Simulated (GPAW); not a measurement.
**Energy-loss spectra of HgTe (Coloradoite) at finite momentum**

What would EELS show for HgTe (Coloradoite) at finite q? The cell comes from an older database entry, whose edges can differ from later determinations, mostly by under a per cent.

Main program and level: GPAW 26.7.0; DFT, LDA, plane-wave PAW (GPAW data sets), scalar-relativistic, linear-response TDDFT with the ALDA kernel, finite momentum transfer.

Most raw output is cut from this account.

The database entry behind the starting cell differs from later determinations by our own check (about 0.5 % short), so it need not match the best structure at ambient conditions.

### 1. Starting point

It takes space group F-43m (No. 216, cubic). The conventional cell has a = 6.429 Å, b = 6.429 Å, c = 6.429 Å, α = 90.00°, β = 90.00°, γ = 90.00°. Nearest to Hg lie 4 Te at 2.78 Å. Nearest to Te lie 4 Hg at 2.78 Å. Farther neighbours and most contacts between anions are not listed.

Coordinates:

```cif
data_structure
_symmetry_space_group_name_H-M 'F-43m'
_symmetry_Int_Tables_number 216
_cell_length_a 6.4290
_cell_length_b 6.4290
_cell_length_c 6.4290
_cell_angle_alpha 90.000
_cell_angle_beta 90.000
_cell_angle_gamma 90.000
_cell_volume 265.72
loop_
_atom_site_label
_atom_site_type_symbol
_atom_site_symmetry_multiplicity
_atom_site_Wyckoff_symbol
_atom_site_fract_x
_atom_site_fract_y
_atom_site_fract_z
_atom_site_occupancy
Hg1 Hg 4 a 0.00000 0.00000 0.00000 1
Te1 Te 4 c 0.25000 0.25000 0.25000 1
```

### 2. Ground state

First the ground state: is it a metal or has it a gap?

This step: DFT, LDA, plane-wave PAW (GPAW data sets), scalar-relativistic, ground state (GPAW 26.7.0).

Contents of gs.py:

```python
from ase import Atoms
from ase.dft.bandgap import bandgap
from gpaw import GPAW, PW, FermiDirac

atoms = Atoms(['Hg', 'Te'],
              cell=[[0.000000000000, 3.214500000000, 3.214500000000],
                    [3.214500000000, 0.000000000000, 3.214500000000],
                    [3.214500000000, 3.214500000000, 0.000000000000]],
              scaled_positions=[[0.000000000000, 0.000000000000, 0.000000000000],
                                [0.750000000000, 0.750000000000, 0.750000000000]],
              pbc=[True, True, True])
atoms.calc = GPAW(mode=PW(450), xc='LDA', kpts={'size': (6, 6, 6), 'gamma': True},
                  occupations=FermiDirac(0.05), maxiter=150, txt='gs.txt')
print('energy (eV)', atoms.get_potential_energy())
print('Fermi level (eV)', atoms.calc.get_fermi_level())
print('valence electrons', atoms.calc.get_number_of_electrons())
print('gap (eV)', bandgap(atoms.calc, output=None)[0])
print('direct gap (eV)', bandgap(atoms.calc, direct=True, output=None)[0])
atoms.calc.write('gs.gpw')
```

The run is started by

```
$ OMP_NUM_THREADS=1 python gs.py
```

Run time: 8.6 s. Hardware: 1 thread of Arm Neoverse V1, shared host; peak memory 0.16 GiB.

Numbers from this step:

```
energy       : -5.894 eV
Fermi energy : 4.408 eV
electrons    : 24
```

There are states at the Fermi level within the smearing, so the occupations stay smeared.

### 3. Bands for the response

The response needs many more empty bands than the density does.

This step: DFT, LDA, plane-wave PAW (GPAW data sets), scalar-relativistic, bands at fixed density (GPAW 26.7.0).

Contents of nscf.py:

```python
from ase.dft.bandgap import bandgap
from gpaw import GPAW, FermiDirac

calc = GPAW('gs.gpw').fixed_density(kpts={'size': (16, 16, 16), 'gamma': True}, nbands=51, convergence={'bands': 45},
                                    occupations=FermiDirac(0.05), txt='nscf.txt')
print('gap (eV)', bandgap(calc, output=None)[0])
print('direct gap (eV)', bandgap(calc, direct=True, output=None)[0])
print('top band over the Fermi level (eV)', min(calc.get_eigenvalues(kpt=k)[44] for k in range(len(calc.get_ibz_k_points()))) - calc.get_fermi_level())
calc.write('full.gpw', mode='all')
```

The run is started by

```
$ OMP_NUM_THREADS=1 python nscf.py
```

It took 4.7 min on 1 thread; peak memory 0.38 GiB.

### 4. Loss with ALDA

ALDA on top of RPA lets exchange and correlation respond too.

This step: DFT, LDA, plane-wave PAW (GPAW data sets), scalar-relativistic, linear-response TDDFT with the ALDA kernel, finite momentum transfer (GPAW 26.7.0).

Contents of eels.py:

```python
import numpy as np
from gpaw.response.df import DielectricFunction

df = DielectricFunction('full.gpw', frequencies={'type': 'nonlinear', 'domega0': 0.03, 'omega2': 8},
                        ecut=50,
                        eta=0.1,
                        nbands=45,
                        txt='df.txt')
for i, q_c in enumerate([[0.2500000000, 0.0000000000, 0.0000000000], [0.5000000000, 0.0000000000, 0.0000000000]]):
    df.get_eels_spectrum(xc='ALDA', q_c=np.array(q_c), filename=f'eels_{i}.csv')
```

The run is started by

```
$ OMP_NUM_THREADS=1 python eels.py
```

It took 2.8 min on 1 thread; peak memory 0.77 GiB.

Numbers from this step:

| Quantity | Value |
| --- | --- |
| centre of weight of the strongest loss peak in the window | 16.19 eV |

The momentum lies along (-0.58, 0.58, 0.58); shown as far as the bands summed reach, 30 eV. Loss function −Im 1/ε(q,E) against energy loss; read off at these points:

```tsv
energy loss (eV)	q = 0.42 Å⁻¹	q = 0.85 Å⁻¹
0.0	0	0
1.0	0.00496	0.00589
2.0	0.0175	0.00849
3.0	0.0513	0.0227
4.0	0.114	0.0686
5.0	0.137	0.142
6.0	0.177	0.134
7.0	0.199	0.172
8.0	0.320	0.205
9.0	0.456	0.266
10.0	0.467	0.391
11.0	0.685	0.500
12.0	0.870	0.461
13.0	1.08	0.636
14.0	1.13	0.774
15.0	1.23	0.930
15.6	1.35	0.932
16.0	1.33	0.946
16.9	1.00	1.09
17.0	0.972	1.08
18.0	1.02	0.993
19.0	1.04	0.889
20.0	0.926	0.931
21.0	0.820	0.852
22.0	0.757	0.787
23.0	0.710	0.724
24.0	0.693	0.733
25.0	0.499	0.536
26.0	0.539	0.607
27.0	0.566	0.605
28.0	0.472	0.495
29.0	0.456	0.452
```

The loss function −Im 1/ε(q,E) (q = 0.42 Å⁻¹) has its highest peak at 15.6 eV.

### 5. Loss at finite momentum

The inverse dielectric function at finite momentum is what electrons and inelastic X-rays measure.

This step: DFT, LDA, plane-wave PAW (GPAW data sets), scalar-relativistic, RPA, finite momentum transfer (GPAW 26.7.0).

Contents of eels.py:

```python
import numpy as np
from gpaw.response.df import DielectricFunction

df = DielectricFunction('full.gpw', frequencies={'type': 'nonlinear', 'domega0': 0.03, 'omega2': 8},
                        ecut=50,
                        eta=0.1,
                        nbands=45,
                        txt='df.txt')
for i, q_c in enumerate([[0.0625000000, 0.0000000000, 0.0000000000], [0.1875000000, 0.0000000000, 0.0000000000], [0.3125000000, 0.0000000000, 0.0000000000], [0.5000000000, 0.0000000000, 0.0000000000], [0.7500000000, 0.0000000000, 0.0000000000], [1.0000000000, 0.0000000000, 0.0000000000]]):
    df.get_eels_spectrum(xc='RPA', q_c=np.array(q_c), filename=f'eels_{i}.csv')
```

The run is started by

```
$ OMP_NUM_THREADS=1 python eels.py
```

Run time: 8.3 min. Hardware: 1 thread; peak memory 0.34 GiB.

The momentum lies along (-0.58, 0.58, 0.58); shown as far as the bands summed reach, 30 eV. The loss function −Im 1/ε(q,E) by energy loss; read off at these points:

```tsv
energy loss (eV)	q = 0.11 Å⁻¹	q = 0.32 Å⁻¹	q = 0.53 Å⁻¹	q = 0.85 Å⁻¹	q = 1.27 Å⁻¹
0.0	0	0	0	0	0
1.0	0.0251	0.00998	0.00375	0.00551	0.00421
2.0	0.0587	0.0292	0.0121	0.00787	0.0133
3.0	0.109	0.0762	0.0410	0.0203	0.0342
4.0	0.0881	0.119	0.0908	0.0573	0.0654
5.0	0.161	0.151	0.127	0.124	0.0777
6.0	0.150	0.175	0.170	0.122	0.0811
7.0	0.225	0.205	0.174	0.153	0.107
8.0	0.395	0.347	0.277	0.177	0.141
9.0	0.571	0.513	0.413	0.227	0.174
10.0	0.492	0.453	0.451	0.332	0.222
11.0	0.934	0.791	0.652	0.480	0.231
12.0	1.12	0.983	0.734	0.405	0.245
13.0	1.31	1.17	0.867	0.571	0.286
13.3	1.48	1.32	1.00	0.587	0.303
14.0	1.22	1.15	1.04	0.705	0.361
15.0	1.24	1.21	1.13	0.861	0.377
15.6	1.37	1.32	1.25	0.882	0.388
15.7	1.32	1.33	1.27	0.882	0.394
16.0	1.15	1.25	1.29	0.881	0.426
16.1	1.09	1.22	1.29	0.902	0.437
16.9	0.862	0.925	1.02	1.05	0.547
17.0	0.853	0.905	0.996	1.04	0.572
18.0	0.954	0.996	0.988	0.965	0.661
18.9	0.993	0.992	0.934	0.824	0.624
19.0	0.983	0.986	0.955	0.831	0.632
20.0	0.884	0.888	0.881	0.880	0.694
21.0	0.784	0.802	0.798	0.820	0.673
22.0	0.787	0.759	0.734	0.768	0.701
23.0	0.684	0.693	0.697	0.707	0.672
24.0	0.651	0.658	0.682	0.724	0.747
25.0	0.482	0.478	0.494	0.538	0.633
26.0	0.507	0.501	0.527	0.587	0.633
27.0	0.564	0.542	0.552	0.599	0.673
28.0	0.480	0.459	0.472	0.497	0.599
29.0	0.454	0.461	0.443	0.449	0.519
```

The most distinct maxima of the loss function −Im 1/ε(q,E) (q = 0.11 Å⁻¹) lie at 13.3 and 15.6 eV, the highest at 13.3 eV.

### 6. Results

| Item | Value |
| --- | --- |
| centre of weight of the strongest loss peak in the window (loss with ALDA, q = 0.42 per Å) | 16.2 eV |

What this shows: At q = 0.42 Å⁻¹ the loss function has distinct maxima near 13.3 eV, 15.7 eV, 18.1 eV and 19.0 eV. Heights and fine structure depend on the k-mesh and the broadening typed. Spin-orbit coupling is left out although heavy atoms are present. The window ends at 30 eV, and stronger loss can lie above it. 

[Machine, clock and banner lines and Python warnings are left out of the logs.]

[Logs are printed without paths, hosts, clocks, repeated set-up lines and the standing remarks that a program may print on its own settings, such as how far it seeks lower states.]

[Hosts, paths, dates, database ids (printed as entryN), source tags and the programs' standing remarks are cut or masked in the printed files.]
